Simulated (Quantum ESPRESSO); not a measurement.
# MnSb: energy against a fixed spin moment

Wanted: E(M) for MnSb from a parallel start.

Method: PBEsol; plane waves with GBRV 1.5 PBEsol potentials, no spin-orbit coupling, in Quantum ESPRESSO 7.5.

The database entry behind the starting cell differs from later determinations by our own check (a about 0.5 % long), so it need not match the best structure at ambient conditions.

### 1. Set-up

It takes space group P6_3/mmc (No. 194, hexagonal). The conventional cell has a = 4.150 Å, b = 4.150 Å, c = 5.780 Å, α = 90.00°, β = 90.00°, γ = 120.00°. Nearest to Mn lie 6 Sb at 2.80 Å and 2 Mn at 2.89 Å. Sb has 6 Mn at 2.80 Å nearest. Farther neighbours are not listed.

The cell comes from the Crystallography Open Database.

### 2. The free run

pw.in reads:

```
&CONTROL
  calculation = 'scf'
  prefix = 'pwscf'
  outdir = './tmp'
  pseudo_dir = './pseudo'
  disk_io = 'nowf'
/
&SYSTEM
  ibrav = 0
  nat = 4
  ntyp = 2
  ecutwfc = 40
  ecutrho = 280
  nbnd = 43
  occupations = 'smearing'
  smearing = 'fd'
  degauss = 0.00734986
  nspin = 2
  starting_magnetization(1) = 0.2333
  starting_magnetization(2) = 0
/
&ELECTRONS
  conv_thr = 8d-09
  electron_maxstep = 150
  mixing_beta = 0.3
/
ATOMIC_SPECIES
Mn     54.9380 mn_pbesol_v1.5.uspp.F.UPF
Sb    121.7600 sb_pbesol_v1.4.uspp.F.UPF
CELL_PARAMETERS bohr
   7.8423634172    0.0000000000    0.0000000000
  -3.9211817086    6.7916859450    0.0000000000
   0.0000000000    0.0000000000   10.9226170003
ATOMIC_POSITIONS crystal
Mn      0.0000000000    0.0000000000    0.0000000000
Mn      0.0000000000    0.0000000000    0.5000000000
Sb      0.3333333333    0.6666666667    0.2500000000
Sb      0.6666666667    0.3333333333    0.7500000000
K_POINTS automatic
8 8 8 0 0 0
```

Run with:

```console
> OMP_NUM_THREADS=1 mpirun -n 2 pw.x -nk 2 -in pw.in > pw.out
```

Log:

```text
Program PWSCF v.7.5 starts

     Message from routine setup:
     using ibrav=0 with symmetry is DISCOURAGED, use correct ibrav instead

     K-points division:     npool     =       2
     Subspace diagonalization in iterative solution of the eigenvalue problem:

     G-vector sticks info
     --------------------
     sticks:   dense  smooth     PW     G-vecs:    dense   smooth      PW
     Sum        1189     673    199                46007    19843    3223

     Using Slab Decomposition

     bravais-lattice index     =            0
     lattice parameter (alat)  =       7.8424  a.u.
     unit-cell volume          =     581.7699 (a.u.)^3
     number of atoms/cell      =            4
     number of atomic types    =            2
     number of electrons       =        60.00
     number of Kohn-Sham states=           43
     kinetic-energy cutoff     =      40.0000  Ry
     charge density cutoff     =     280.0000  Ry
     scf convergence threshold =      8.0E-09
     mixing beta               =       0.3000
     number of iterations used =            8  plain     mixing
     Exchange-correlation= SLA  PW   PSX  PSC
                           (   1   4  10   8   0   0   0)

     celldm(1)=   7.842363  celldm(2)=   0.000000  celldm(3)=   0.000000
     celldm(4)=   0.000000  celldm(5)=   0.000000  celldm(6)=   0.000000

     crystal axes: (cart. coord. in units of alat)
               a(1) = (   1.000000   0.000000   0.000000 )
               a(2) = (  -0.500000   0.866025   0.000000 )
               a(3) = (   0.000000   0.000000   1.392771 )

     reciprocal axes: (cart. coord. in units 2 pi/alat)
               b(1) = (  1.000000  0.577350 -0.000000 )
               b(2) = (  0.000000  1.154701  0.000000 )
               b(3) = (  0.000000 -0.000000  0.717993 )

     PseudoPot. # 1 for Mn read from file:
     mn_pbesol_v1.5.uspp.F.UPF
     Pseudo is Ultrasoft + core correction, Zval = 15.0
     Generated by new atomic code, or converted to UPF format
     Using radial grid of  859 points,  6 beta functions with:
                l(1) =   0
                l(2) =   0
                l(3) =   1
                l(4) =   1
                l(5) =   2
                l(6) =   2
     Q(r) pseudized with  8 coefficients,  rinner =    0.950   0.950   0.950
                                                       0.950   0.950

     PseudoPot. # 2 for Sb read from file:
     sb_pbesol_v1.4.uspp.F.UPF
     Pseudo is Ultrasoft + core correction, Zval = 15.0
     Generated by new atomic code, or converted to UPF format
     Using radial grid of  891 points,  6 beta functions with:
                l(1) =   0
                l(2) =   0
                l(3) =   1
                l(4) =   1
                l(5) =   2
                l(6) =   2
     Q(r) pseudized with  8 coefficients,  rinner =    1.350   1.350   1.350
                                                       1.350   1.350

     atomic species   valence    mass     pseudopotential
     Mn               15.00    54.93800     Mn( 1.00)
     Sb               15.00   121.76000     Sb( 1.00)

     Starting magnetic structure
     atomic species   magnetization
     Mn              0.233
     Sb              0.000

     24 Sym. Ops., with inversion, found (12 have fractional translation)

   Cartesian axes

     site n.     atom                  positions (alat units)
         1        Mn     tau(   1) = (   0.0000000   0.0000000   0.0000000  )
         2        Mn     tau(   2) = (   0.0000000   0.0000000   0.6963855  )
         3        Sb     tau(   3) = (  -0.0000000   0.5773503   0.3481928  )
         4        Sb     tau(   4) = (   0.5000000   0.2886751   1.0445783  )

     number of k points=    50  Fermi-Dirac smearing, width (Ry)=  0.0073
                       cart. coord. in units 2pi/alat
        k(    1) = (   0.0000000   0.0000000   0.0000000), wk =   0.0019531
        k(    2) = (   0.0000000   0.0000000   0.0897491), wk =   0.0039062
        k(    3) = (   0.0000000   0.0000000   0.1794983), wk =   0.0039062
        k(    4) = (   0.0000000   0.0000000   0.2692474), wk =   0.0039062
        k(    5) = (   0.0000000   0.0000000  -0.3589965), wk =   0.0019531
        [... 45 further k-points ...]

     Dense  grid:    46007 G-vectors     FFT dimensions: (  45,  45,  60)

     Smooth grid:    19843 G-vectors     FFT dimensions: (  32,  32,  48)

     Check: negative core charge=   -0.000030
     Generating pointlists ...
     new r_m :   0.2781 (alat units)  2.1811 (a.u.) for type    1
     new r_m :   0.2781 (alat units)  2.1811 (a.u.) for type    2

     Initial potential from superposition of free atoms

     starting charge      56.9998, renormalised to      60.0000
     Starting wfcs are   44 randomized atomic wfcs

     Self-consistent Calculation

     iteration #  1     ecut=    40.00 Ry     beta= 0.30
     Davidson diagonalization with overlap
     ethr =  1.00E-02,  avg # of iterations =  5.9

     total energy              =    -788.20725930 Ry
     estimated scf accuracy    <      11.71297210 Ry

     total magnetization       =     4.08 Bohr mag/cell
     absolute magnetization    =     4.35 Bohr mag/cell

     iteration #  2     ecut=    40.00 Ry     beta= 0.30
     Davidson diagonalization with overlap
     ethr =  1.00E-02,  avg # of iterations =  3.2

     total energy              =    -789.04733997 Ry
     estimated scf accuracy    <      17.85829634 Ry

     total magnetization       =     1.67 Bohr mag/cell
     absolute magnetization    =     2.19 Bohr mag/cell

     iteration #  3     ecut=    40.00 Ry     beta= 0.30
     Davidson diagonalization with overlap
     ethr =  1.00E-02,  avg # of iterations =  2.0

     total energy              =    -791.24114248 Ry
     estimated scf accuracy    <       0.69524108 Ry

     total magnetization       =     5.99 Bohr mag/cell
     absolute magnetization    =     6.47 Bohr mag/cell

     [... further iterations left out ...]

     iteration # 11     ecut=    40.00 Ry     beta= 0.30
     Davidson diagonalization with overlap
     ethr =  2.63E-09,  avg # of iterations =  2.5

     negative rho (up, down):  0.000E+00 1.286E-05

     total energy              =    -791.34126318 Ry
     estimated scf accuracy    <       0.00000243 Ry

     total magnetization       =     6.74 Bohr mag/cell
     absolute magnetization    =     7.59 Bohr mag/cell

     iteration # 12     ecut=    40.00 Ry     beta= 0.30
     Davidson diagonalization with overlap
     ethr =  2.63E-09,  avg # of iterations =  2.1

     negative rho (up, down):  0.000E+00 1.200E-05

     total energy              =    -791.34126364 Ry
     estimated scf accuracy    <       0.00000002 Ry

     total magnetization       =     6.73 Bohr mag/cell
     absolute magnetization    =     7.59 Bohr mag/cell

     iteration # 13     ecut=    40.00 Ry     beta= 0.30
     Davidson diagonalization with overlap
     ethr =  3.25E-11,  avg # of iterations =  3.1

     negative rho (up, down):  0.000E+00 1.267E-05

     total energy              =    -791.34126368 Ry
     estimated scf accuracy    <          9.8E-09 Ry

     total magnetization       =     6.73 Bohr mag/cell
     absolute magnetization    =     7.59 Bohr mag/cell

     iteration # 14     ecut=    40.00 Ry     beta= 0.30
     Davidson diagonalization with overlap
     ethr =  1.63E-11,  avg # of iterations =  2.1

     negative rho (up, down):  0.000E+00 1.262E-05

     Magnetic moment per site  (integrated on atomic sphere of radius R)
     atom   1 (R=0.278)  charge= 13.7145  magn=  3.4425
     atom   2 (R=0.278)  charge= 13.7145  magn=  3.4425
     atom   3 (R=0.278)  charge= 12.4820  magn= -0.1240
     atom   4 (R=0.278)  charge= 12.4820  magn= -0.1240

     End of self-consistent calculation

     Number of k-points >= 100: set verbosity='high' to print the bands.

     the Fermi energy is    11.9768 ev

!    total energy              =    -791.34126371 Ry
     estimated scf accuracy    <          2.2E-10 Ry
     smearing contrib. (-TS)   =      -0.00557798 Ry
     internal energy E=F+TS    =    -791.33568573 Ry

     The total energy is F=E-TS. E is the sum of the following terms:
     one-electron contribution =    -399.03405582 Ry
     hartree contribution      =     228.48044422 Ry
     xc contribution           =    -139.94110268 Ry
     ewald contribution        =    -480.84097145 Ry

     total magnetization       =     6.73 Bohr mag/cell
     absolute magnetization    =     7.59 Bohr mag/cell

     convergence has been achieved in  14 iterations

=------------------------------------------------------------------------------=
   JOB DONE.
=------------------------------------------------------------------------------=
```

The job ended after 2 min (2 MPI ranks of Arm Neoverse V1, shared host; peak memory 0.45 GiB; 3.9 min of CPU time).

Spin moment in the atom's sphere by atom:

| atom | spin moment in the atom's sphere (μB) |
| --- | --- |
| Mn1 | 3.44 |
| Mn2 | 3.44 |
| Sb3 | -0.12 |
| Sb4 | -0.12 |

Numbers from this step:

```
smearing term TS       : 0.07589 eV
magnetization          : 6.735 μB
absolute magnetization : 7.589 μB
final state            : ferromagnetic
```

### 3. Moment fixed at 0 μB

The two spin channels are filled to separate Fermi energies, so that the total moment meets the target. Half of the up one less the down one is the slope dE/dM.

pw.in, as its differences from that of step 2:

```diff
@@ -13,3 +13,3 @@
   ecutrho = 280
-  nbnd = 43
+  nbnd = 44
   occupations = 'smearing'
@@ -18,4 +18,5 @@
   nspin = 2
-  starting_magnetization(1) = 0.2333
+  starting_magnetization(1) = 0.0117
   starting_magnetization(2) = 0
+  tot_magnetization = 0
 /
```

Log:

```text
     [... lines left out ...]
Program PWSCF v.7.5 starts
     [... lines left out ...]
     number of atoms/cell      =            4
     [... lines left out ...]
     number of electrons       =        60.00 (up:  30.00, down:  30.00)
     number of Kohn-Sham states=           44
     kinetic-energy cutoff     =      40.0000  Ry
     charge density cutoff     =     280.0000  Ry
     scf convergence threshold =      8.0E-09
     [... lines left out ...]
     24 Sym. Ops., with inversion, found (12 have fractional translation)
     [... lines left out ...]
     number of k points=    50  Fermi-Dirac smearing, width (Ry)=  0.0073
     [... lines left out ...]
     iteration # 14     ecut=    40.00 Ry     beta= 0.30
     [... lines left out ...]
     Magnetic moment per site  (integrated on atomic sphere of radius R)
     atom   1 (R=0.278)  charge= 13.7772  magn=  0.0002
     atom   2 (R=0.278)  charge= 13.7772  magn=  0.0002
     atom   3 (R=0.278)  charge= 12.4121  magn= -0.0001
     atom   4 (R=0.278)  charge= 12.4121  magn= -0.0001
     [... lines left out ...]
     the spin up/dw Fermi energies are    11.4897   11.4897 ev
!    total energy              =    -791.20122182 Ry
     estimated scf accuracy    <          7.9E-09 Ry
     smearing contrib. (-TS)   =      -0.02483357 Ry
     [... lines left out ...]
     total magnetization       =    -0.00 Bohr mag/cell
     absolute magnetization    =     0.00 Bohr mag/cell
     convergence has been achieved in  14 iterations
```

It took 2 min on 2 MPI ranks; peak memory 0.45 GiB; 3.9 min of CPU time.

This step gave:

```yaml
magnetization: 0 μB
absolute_magnetization: 0 μB
half_the_difference_of_the_two_fermi_energies: 0 meV
largest_moment: 0 μB
```

### 4. Moment fixed at 1.136 μB

pw.in, as its differences from that of step 3:

```diff
@@ -13,3 +13,3 @@
   ecutrho = 280
-  nbnd = 44
+  nbnd = 45
   occupations = 'smearing'
@@ -18,5 +18,5 @@
   nspin = 2
-  starting_magnetization(1) = 0.0117
+  starting_magnetization(1) = 0.0379
   starting_magnetization(2) = 0
-  tot_magnetization = 0
+  tot_magnetization = 1.136
 /
```

Log:

```text
     [... lines left out ...]
Program PWSCF v.7.5 starts
     [... lines left out ...]
     number of atoms/cell      =            4
     [... lines left out ...]
     number of electrons       =        60.00 (up:  30.57, down:  29.43)
     number of Kohn-Sham states=           45
     kinetic-energy cutoff     =      40.0000  Ry
     charge density cutoff     =     280.0000  Ry
     scf convergence threshold =      8.0E-09
     [... lines left out ...]
     24 Sym. Ops., with inversion, found (12 have fractional translation)
     [... lines left out ...]
     number of k points=    50  Fermi-Dirac smearing, width (Ry)=  0.0073
     [... lines left out ...]
     iteration # 17     ecut=    40.00 Ry     beta= 0.30
     [... lines left out ...]
     Magnetic moment per site  (integrated on atomic sphere of radius R)
     atom   1 (R=0.278)  charge= 13.7769  magn=  0.6890
     atom   2 (R=0.278)  charge= 13.7769  magn=  0.6890
     atom   3 (R=0.278)  charge= 12.4142  magn= -0.0662
     atom   4 (R=0.278)  charge= 12.4142  magn= -0.0662
     [... lines left out ...]
     the spin up/dw Fermi energies are    11.2990   11.7142 ev
!    total energy              =    -791.21016584 Ry
     estimated scf accuracy    <          7.4E-09 Ry
     smearing contrib. (-TS)   =      -0.02321844 Ry
     [... lines left out ...]
     total magnetization       =     1.14 Bohr mag/cell
     absolute magnetization    =     1.67 Bohr mag/cell
     convergence has been achieved in  17 iterations
```

The job ended after 2.5 min (2 MPI ranks; peak memory 0.46 GiB; 5 min of CPU time).

Spin moment in the atom's sphere by atom:

| atom | spin moment in the atom's sphere (μB) |
| --- | --- |
| Mn1 | 0.689 |
| Mn2 | 0.689 |
| Sb3 | -0.066 |
| Sb4 | -0.066 |

This step gave:

```yaml
magnetization: 1.136 μB
absolute_magnetization: 1.668 μB
half_the_difference_of_the_two_fermi_energies: -207.6 meV
```

### 5. Moment fixed at 2.273 μB

pw.in, as its differences from that of step 4:

```diff
@@ -18,5 +18,5 @@
   nspin = 2
-  starting_magnetization(1) = 0.0379
+  starting_magnetization(1) = 0.0758
   starting_magnetization(2) = 0
-  tot_magnetization = 1.136
+  tot_magnetization = 2.273
 /
```

Log:

```text
     [... lines left out ...]
Program PWSCF v.7.5 starts
     [... lines left out ...]
     number of atoms/cell      =            4
     [... lines left out ...]
     number of electrons       =        60.00 (up:  31.14, down:  28.86)
     number of Kohn-Sham states=           45
     kinetic-energy cutoff     =      40.0000  Ry
     charge density cutoff     =     280.0000  Ry
     scf convergence threshold =      8.0E-09
     [... lines left out ...]
     24 Sym. Ops., with inversion, found (12 have fractional translation)
     [... lines left out ...]
     number of k points=    50  Fermi-Dirac smearing, width (Ry)=  0.0073
     [... lines left out ...]
     iteration # 15     ecut=    40.00 Ry     beta= 0.30
     [... lines left out ...]
     Magnetic moment per site  (integrated on atomic sphere of radius R)
     atom   1 (R=0.278)  charge= 13.7746  magn=  1.3517
     atom   2 (R=0.278)  charge= 13.7746  magn=  1.3517
     atom   3 (R=0.278)  charge= 12.4197  magn= -0.1238
     atom   4 (R=0.278)  charge= 12.4197  magn= -0.1238
     [... lines left out ...]
     the spin up/dw Fermi energies are    11.2137   11.9281 ev
!    total energy              =    -791.23429706 Ry
     estimated scf accuracy    <          4.2E-09 Ry
     smearing contrib. (-TS)   =      -0.01965554 Ry
     [... lines left out ...]
     total magnetization       =     2.27 Bohr mag/cell
     absolute magnetization    =     3.24 Bohr mag/cell
     convergence has been achieved in  15 iterations
```

Wall time 2.1 min (2 MPI ranks); peak memory 0.42 GiB; 4.3 min of CPU time.

This step gave:

```
magnetization                                 : 2.273 μB
absolute magnetization                        : 3.241 μB
half the difference of the two Fermi energies : -357.2 meV
largest moment                                : 1.352 μB
```

### 6. A faulty input

As a test, an input with a fault in it is run.

pw.in reads:

```
&CONTROL
  calculation = 'scf'
  prefix = 'pwscf'
  outdir = './tmp'
  pseudo_dir = './pseudo'
  disk_io = 'nowf'
/
&SYSTEM
  ibrav = 0
  nat = 4
  ntyp = 2
  ecutwfc = 40
  ecutrho = 280
  nbnd = 43
  occupations = 'smearing'
  smearing = 'fd'
  degauss = 0.00734986
  nspin = 2
  starting_magnetization(1) = 0.2333
  starting_magnetization(2) = 0
/
&ELECTRONS
  conv_thr = 8d-09
  electron_maxstep = 100
  mixing_beta = 0.3
/
ATOMIC_SPECIES
Mn     54.9380 mn_pbesol_v1.5.uspp.F.UPF
Sb    121.7600 sb_pbesol_v1.4.uspp.F.UPF
CELL_PARAMETERS angstrom
   4.1500000000    0.0000000000    0.0000000000
  -2.0750000000    3.5940054257    0.0000000000
   0.0000000000    0.0000000000    5.7800000000
ATOMIC_POSITIONS crystal
Mn      0.0000000000    0.0000000000    0.0000000000
Mn      0.0000000000    0.0000000000    0.5000000000
Sb      0.3333333333    0.6666666667    0.2500000000
Sb      0.6666666667    0.3333333333    0.7500000000
K_POINTS automatic
0 8 8 0 0 0
```

Log:

```text
     [... lines left out ...]
Program PWSCF v.7.5 starts
     Error in routine card_kpoints (1):
     invalid values for nk1, nk2, nk3
 %%%%%%%%%%%%%%%%%%%%%%%%%%%%%%%%%%%%%%%%%%%%%%%%%%%%%%%%%%%%%%%%%%%%%%%%%%%%%%
     stopping ...
```

Elapsed: 0.49 s, on 2 MPI ranks; peak memory 0.05 GiB.

The input was rejected at the start.

The program's message: “card_kpoints (1): invalid values for nk1, nk2, nk3”

The fault put into the input: a mesh with a zero.

### 7. The curve

The runs not shown differ in the target, the start and the number of states alone. The point at 6.73 μB is the free run, entered with slope zero.

Energy over the lowest against total spin moment:

| total spin moment (μB a cell) | energy over the lowest (meV a cell) |
| --- | --- |
| 0.00 | 1905 |
| 1.14 | 1784 |
| 2.27 | 1455 |
| 3.41 | 1005 |
| 4.55 | 546 |
| 5.68 | 163 |
| 6.73 | 0 |
| 6.82 | 1.27 |
| 7.96 | 301 |
| 9.09 | 1190 |

Table of dE/dM by total spin moment:

| total spin moment (μB a cell) | dE/dM (meV/μB) |
| --- | --- |
| 0.00 | -0.00221 |
| 1.14 | -208 |
| 2.27 | -357 |
| 3.41 | -418 |
| 4.55 | -379 |
| 5.68 | -276 |
| 6.73 | 0 |
| 6.82 | 30.2 |
| 7.96 | 524 |
| 9.09 | 997 |

The largest site moment by total spin moment:

| total spin moment (μB a cell) | largest site moment (μB) |
| --- | --- |
| 0.00 | 1.5e-4 |
| 1.14 | 0.689 |
| 2.27 | 1.35 |
| 3.41 | 1.97 |
| 4.55 | 2.53 |
| 5.68 | 3.05 |
| 6.73 | 3.44 |
| 6.82 | 3.47 |
| 7.96 | 3.80 |
| 9.09 | 4.06 |

### 8. What came out

```
moment of the free run                              : 6.73 μB a cell
energy at zero total moment                         : 1905 meV a cell over the lowest
ΔE/ΔM² from the lowest point to 7.96 and to 5.68 μB : 202 and 147 meV/μB²
```

What this shows: At zero total moment the site moments vanish, so the 1905 meV a cell is the energy of forming them. The points show one minimum alone. All runs start parallel; opposed orders may lie lower. Energies are free energies at an electronic temperature of 1160 K, which lowers moments and differences where the moments are itinerant.

[Logs and program files are shortened in this print: banners, set-up blocks, solver, clock and traceback lines can be left out without a mark of their own.]

[Logs are printed without paths, hosts, clocks, repeated set-up lines and the standing remarks that a program may print on its own settings, such as how far it seeks lower states.]

[Hosts, paths, dates, database ids (printed as entryN), source tags and the programs' standing remarks are cut or masked in the printed files.]

[Where a cell is said to come from a database of computed structures, the database is the Materials Project.]
